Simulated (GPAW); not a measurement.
Records of electronic-structure calculations.

Core-hole calculation of the Cl K edge in Cd2P3Cl (C2/c). It takes space group C2/c (No. 15, monoclinic). Conventional cell: a = 8.036 Å, b = 9.060 Å, c = 7.594 Å, α = 90.00°, β = 100.57°, γ = 90.00°. Nearest to Cd lie 3 P at 2.54 to 2.65 Å and 1 Cl at 2.72 Å. Nearest to Cl lie 2 Cd at 2.72 Å. P has 2 P at 2.19 Å and 2 Cd at 2.54 Å nearest. Nearest to P lie 2 P at 2.18 to 2.19 Å and 2 Cd at 2.57 to 2.65 Å. Farther neighbours and most contacts between anions are not listed. The calculation used X-ray absorption from dipole matrix elements to empty bands, plane-wave PAW LDA (and 1 further level or step) in GPAW 26.7.0, with absorber element Cl, edge K, core hole FCH, cutoff 430 eV, 3×3×2 k-mesh, smearing width 0.02 eV, charge keyword 0 e, hole distance 6.055 Å, k mesh spectrum 3×3×3, empty bands 164, core width tabulated 0.64 eV in one of its runs. The absorber and edge are Cl K, atom 5 of the ground-state input (counted from 1). The surroundings are 2 Cd at 2.72 Å (bent, 90°, site symmetry 2), the highest intensity below 16 eV is 1.9 eV above the zero, height 1.27 and the photon energy of the zero, with the added terms is 2807.1 eV (raw 2824.9 eV; LDA puts this hole about 10 eV below PBE, itself good to a few eV). It took 5 runs, 4.5 min in all on 4 MPI ranks of Intel Xeon Platinum 8375C at 2.90GHz (Ice Lake), shared host (the runs of this entry). The Cl K edge of atom 5, with 2 Cd at 2.72 Å (bent, 90°, site symmetry 2), has its highest intensity of the first 16 eV at 1.9 eV above the zero, near 2809 eV in photon energy (LDA puts this hole about 10 eV below PBE, itself good to a few eV), 1.3 times the mean level of the first 20 eV (Gaussian full width 0.9 eV up to 4 eV, rising linearly to 3.5 eV at 25 eV). Changing the core hole from full to half alters the shape by 8 % r.m.s., so the result is insensitive to this choice. The holes are only 6.1 Å apart, so the shape is probably not converged with cell size; no larger cell was run here. The mesh is coarse (0.35 Å⁻¹ between points), so small maxima may be mesh ripples. The structure is a computed Materials Project entry and may be a hypothetical form.

```xyz
12
Lattice="4.0182 -4.5301 0.0000 4.0182 4.5301 0.0000 -1.3925 0.0000 7.4656" Properties=species:S:1:pos:R:3 pbc="T T T"
Cd    4.8780   -1.3758    5.8737
Cd    1.0697   -1.3758    5.3248
Cd    1.7659    1.3758    1.5919
Cd    5.5743    1.3758    2.1409
Cl    2.9738   -3.2973    5.5992
Cl    3.6701    3.2973    1.8664
P     2.9738    1.7691    5.5992
P     3.6701   -1.7691    1.8664
P     2.3465    0.4168    3.9927
P     3.6011    0.4168    7.2057
P     4.2974   -0.4168    3.4729
P     3.0428   -0.4168    0.2599
```

[Logs are printed without paths, hosts, clocks, repeated set-up lines and the standing remarks that a program may print on its own settings, such as how far it seeks lower states.]

[Hosts, paths, dates, database ids (printed as entryN), source tags and the programs' standing remarks are cut or masked in the printed files.]

[Lists of maxima count a maximum above −3 eV only where it reaches 4 % of the highest in the window and stands out from its surroundings by 2 % of it (1.5 % where it reaches 55 %); shoulders and weaker maxima are passed over, and of the rest the first, up to two pre-edge ones and the few strongest are named.]
